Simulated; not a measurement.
# Heat carried by phonons in CaF2 (Fluorite, Fm-3m), part 3 of 3

How well does the lattice of CaF2 (Fluorite) conduct heat?

Experimental results on record:
- thermal conductivity 9.76 W/m/K near room temperature (given in “Predicting the lattice thermal conductivity of solids by solving the Boltzmann transport equation: AFLOW - AAPL an automated, accurate and efficient framework”, 2017, arXiv:1611.05481)

DFT r2SCAN, scalar-relativistic, plane waves, PAW; PAW set soft_1.

So far. Step 2 (A first coarse run): The start is under -1.0 GPa at this level and looks like an insulator or semiconductor on this mesh. Step 4 (Relaxing to small residual forces and stress): The residual pressure is 0.0016 GPa, small enough for phonons. The relaxed cell has a = 5.440 Å (conventional setting).

**6. Third-order constants and the Boltzmann equation (continued)**

300 K; a sample spread over frequency. Mode lifetimes, by row, the first 40 of 90 rows:

| q1 | q2 | q3 | branch | frequency (THz) | rms speed (km/s) | three-phonon rate (1/ps) | isotope rate (1/ps) | lifetime (ps) | mean free path (nm) |
| --- | --- | --- | --- | --- | --- | --- | --- | --- | --- |
| 0 | 0.0526 | 0.0526 | 1 | 0.64 | 3.31 | 0.0319 | 5.27e-7 | 31.3 | 104 |
| 0 | 0.1053 | -0.1053 | 1 | 1.843 | 3.47 | 0.268 | 6.63e-5 | 3.73 | 12.9 |
| 0 | 0.0526 | 0.2105 | 2 | 2.503 | 3.71 | 0.149 | 2.74e-4 | 6.71 | 24.9 |
| 0 | 0.2105 | 0.2632 | 1 | 2.912 | 3.22 | 0.568 | 4.48e-4 | 1.76 | 5.67 |
| 0 | 0.1053 | 0.3158 | 1 | 3.267 | 2.96 | 0.343 | 8.70e-4 | 2.91 | 8.6 |
| 0 | 0.1053 | -0.1053 | 3 | 3.567 | 6.11 | 0.349 | 0.00126 | 2.85 | 17.4 |
| 0.0526 | 0.1053 | 0.2105 | 3 | 3.783 | 6.2 | 0.347 | 0.00175 | 2.86 | 17.8 |
| 0.1053 | 0.3158 | 0.4211 | 1 | 4.041 | 3.05 | 0.906 | 0.00187 | 1.1 | 3.36 |
| 0 | 0.2105 | 0.4211 | 1 | 4.18 | 2.69 | 0.549 | 0.00352 | 1.81 | 4.87 |
| 0.1053 | 0.2632 | 0.4737 | 1 | 4.316 | 2.71 | 0.746 | 0.00373 | 1.33 | 3.62 |
| 0 | 0.1053 | -0.3684 | 2 | 4.421 | 2.7 | 0.445 | 0.00609 | 2.22 | 5.98 |
| 0.0526 | 0.1579 | -0.3684 | 1 | 4.522 | 1.53 | 0.339 | 0.00791 | 2.88 | 4.4 |
| 0.0526 | 0.1053 | 0.2632 | 3 | 4.631 | 5.67 | 0.507 | 0.00595 | 1.95 | 11.1 |
| 0 | 0.3158 | -0.3158 | 1 | 4.713 | 0.3 | 1.2 | 7.65e-4 | 0.833 | 0.249 |
| 0.0526 | 0.3158 | -0.3158 | 1 | 4.788 | 1.2 | 1.18 | 8.82e-4 | 0.846 | 1.02 |
| 0.0526 | 0.1579 | -0.3684 | 2 | 4.888 | 2.77 | 0.441 | 0.00759 | 2.23 | 6.17 |
| 0.0526 | 0.2632 | -0.4211 | 1 | 4.971 | 1.71 | 0.507 | 0.00982 | 1.93 | 3.3 |
| 0.1579 | 0.3684 | -0.3158 | 1 | 5.08 | 2 | 1.31 | 7.80e-4 | 0.762 | 1.53 |
| 0.0526 | 0.2105 | -0.3684 | 2 | 5.19 | 2.38 | 0.665 | 0.00394 | 1.5 | 3.56 |
| 0.1053 | 0.4211 | -0.4211 | 2 | 5.271 | 1.66 | 1.12 | 0.00179 | 0.89 | 1.48 |
| 0.0526 | 0.3684 | 0.4737 | 3 | 5.38 | 4.34 | 1.65 | 1.58e-5 | 0.608 | 2.64 |
| 0.1053 | 0.3684 | -0.4737 | 3 | 5.485 | 4.21 | 1.42 | 2.08e-5 | 0.705 | 2.96 |
| 0.1053 | 0.3684 | -0.4211 | 3 | 5.611 | 1.76 | 0.607 | 0.0037 | 1.64 | 2.88 |
| 0 | 0.1053 | 0.3158 | 3 | 5.791 | 4.56 | 0.482 | 0.00874 | 2.04 | 9.28 |
| 0.1053 | 0.3158 | -0.3684 | 3 | 5.933 | 3.17 | 0.93 | 0.0018 | 1.07 | 3.4 |
| 0.1579 | 0.3684 | -0.2105 | 3 | 6.102 | 4.38 | 1.08 | 1.46e-6 | 0.926 | 4.06 |
| 0.1053 | 0.4737 | -0.4211 | 4 | 6.308 | 2.2 | 0.448 | 0.00696 | 2.2 | 4.84 |
| 0.0526 | 0.2632 | 0.3158 | 3 | 6.457 | 5.13 | 0.291 | 0.00611 | 3.37 | 17.3 |
| 0.0526 | 0.2632 | -0.3684 | 3 | 6.57 | 3.15 | 0.889 | 0.0039 | 1.12 | 3.53 |
| 0 | 0.3684 | 0.3684 | 5 | 6.71 | 1.79 | 0.585 | 0.0107 | 1.68 | 3 |
| 0 | 0.2105 | -0.3684 | 3 | 6.8 | 2.04 | 0.712 | 0.0148 | 1.38 | 2.81 |
| 0.1579 | 0.4211 | -0.4211 | 4 | 6.892 | 2.28 | 0.623 | 0.0171 | 1.56 | 3.55 |
| 0 | 0.2105 | -0.3158 | 3 | 6.969 | 2.21 | 0.596 | 0.0145 | 1.64 | 3.62 |
| 0.1053 | 0.3684 | 0.4737 | 5 | 7.053 | 2.24 | 0.651 | 0.0133 | 1.51 | 3.37 |
| 0.1053 | 0.2105 | -0.4211 | 4 | 7.157 | 1.92 | 0.808 | 0.0136 | 1.22 | 2.33 |
| 0.0526 | 0.2632 | 0.3684 | 5 | 7.215 | 3.25 | 0.889 | 0.00616 | 1.12 | 3.63 |
| 0 | 0.2632 | 0.2632 | 5 | 7.307 | 1.26 | 0.68 | 0.016 | 1.44 | 1.81 |
| 0.1053 | 0.4211 | -0.3158 | 5 | 7.39 | 2.89 | 0.581 | 0.0344 | 1.62 | 4.69 |
| 0.1579 | 0.3684 | -0.3158 | 4 | 7.466 | 1.96 | 0.576 | 0.0359 | 1.63 | 3.21 |
| 0 | 0.1579 | -0.2105 | 4 | 7.52 | 0.6 | 0.519 | 0.0234 | 1.84 | 1.1 |

Without the LO-TO term. Gamma linewidths, by row:

```csv
branch,frequency (cm⁻¹),three-phonon rate (1/ps),isotope rate (1/ps),FWHM (cm⁻¹)
4,262.6,0.391,0.017,2.16
5,262.6,0.391,0.017,2.16
6,262.6,0.391,0.017,2.16
7,328,0.818,6.16e-34,4.34
8,328,0.818,6.16e-34,4.34
9,328,0.818,6.16e-34,4.34
```

W/m/K, third of the trace; RTA populations with a boundary rate v/L added to each mode (Matthiessen's rule). Kappa by grain size, by row:

| T (K) | bulk | 10 nm | 30 nm | 100 nm | 300 nm | 1000 nm | 10000 nm | 100000 nm |
| --- | --- | --- | --- | --- | --- | --- | --- | --- |
| 100 | 44.27 | 6.147 | 12.14 | 20.46 | 27.94 | 34.79 | 42.35 | 44.05 |
| 300 | 11.64 | 5.583 | 7.746 | 9.505 | 10.55 | 11.2 | 11.59 | 11.64 |
| 600 | 5.772 | 3.611 | 4.5 | 5.141 | 5.485 | 5.67 | 5.761 | 5.771 |

W/m/K, third of the trace; RTA populations with the isotope rates scaled. Kappa by mass disorder, by row:

| T (K) | no isotopes | as typed | variance x 3 | variance x 10 | variance x 30 |
| --- | --- | --- | --- | --- | --- |
| 100 | 45.61 | 44.27 | 42.08 | 37.09 | 30.12 |
| 300 | 11.74 | 11.64 | 11.46 | 10.91 | 9.851 |
| 600 | 5.797 | 5.772 | 5.726 | 5.578 | 5.243 |

At 300 K the relaxation-time value is 12.1 W/(m K).

**7. Summary of results**

| Property | Result |
| --- | --- |
| highest frequency | 475.6 cm⁻¹ |
| Debye temperature from the second moment | 506 K |
| κ at 300 K (relaxation time) | 12.14 W/m/K |
| mean free path at half of κ | 8.67 nm |
| share of κ above the three lowest branches | 0.279 |

What this shows: The lattice of CaF2 (Fluorite) conducts 12.1 W/(m K) at 300 K by r2SCAN (mean over directions, relaxation-time solution). Above 300 K the relaxation-time κ falls as T^-0.92, near the 1/T law of three-phonon scattering. Grains of 100 nm would keep 82 % of the bulk value at 300 K, and grains of 1 µm 96 %. Removing the natural isotope disorder raises κ at 300 K by 1 %. A measured thermal conductivity near room temperature is 9.76 W/m/K (arXiv:1611.05481); the calculated 12.1 W/m/K differs by +24 %. Four-phonon, defect and boundary scattering, which are left out, would lower the calculated value; thermal expansion is left out too. The last run computed the relaxation-time solution alone; it counts normal processes as resistive, so the full solution usually lies higher, most of all in good conductors. The sum rules changed one orbit of cubic constants by up to 23 %; by the manual a large change points to a short cutoff or, on a small and distant orbit, to noisy forces. The conductivities include the coherence part between close branches; the shares for grains, isotopes, branches and paths are of the relaxation-time populations alone. Cubic couplings among atoms farther apart than the pair cutoff are dropped, and neither the cutoff nor the q-mesh was shown to be converged here. The interpolation has no quadrupole term, so branches near the zone centre are less sure, since this crystal has sites that are not centres of inversion. The PAW files were made for PBE and are used here under another functional, for which the program regenerates the frozen cores.

Wall times in the study that this comes from, which may hold more runs than are used here (r2SCAN, CaF2), on shared hosts:

| run | atoms | k-mesh | cutoff | q-mesh | third-order supercell | dense mesh | hardware | wall time |
| --- | --- | --- | --- | --- | --- | --- | --- | --- |
| SCF | 3 | 6×6×6 | 500 eV | – | – | – | 1 × NVIDIA GB200 (shared by up to 2 runs) with 18 threads of Arm Neoverse V2 | 1 s |
| cell relaxation | 3 | 8×8×8 | 500 eV | – | – | – | 1 × NVIDIA GB200 (shared by up to 2 runs) with 18 threads of Arm Neoverse V2 | 2.6 s |
| cell relaxation | 3 | 9×9×9 | 500 eV | – | – | – | 1 × NVIDIA GB200 (shared by up to 2 runs) with 18 threads of Arm Neoverse V2 | 2 s |
| phonons and thermal conductivity (ended with an error) | 3 | 8×8×8 | – | – | – | – | 18 threads of Arm Neoverse V2 | 0.03 s |
| finite-displacement phonons and thermal conductivity | 3 in the unit cell | 6×6×6 | 500 eV | 6×6×6 | 3×3×3 | 19×19×19 | 1 × NVIDIA GB200 (shared by up to 2 runs) with 18 threads of Arm Neoverse V2 | 13 min |

[Logs are printed without paths, hosts, clocks, repeated set-up lines and the standing remarks that a program may print on its own settings, such as how far it seeks lower states.]

[Hosts, paths, dates, database ids (printed as entryN), source tags and the programs' standing remarks are cut or masked in the printed files.]

[A step with changed settings may run another functional than the one named; its input shows which.]
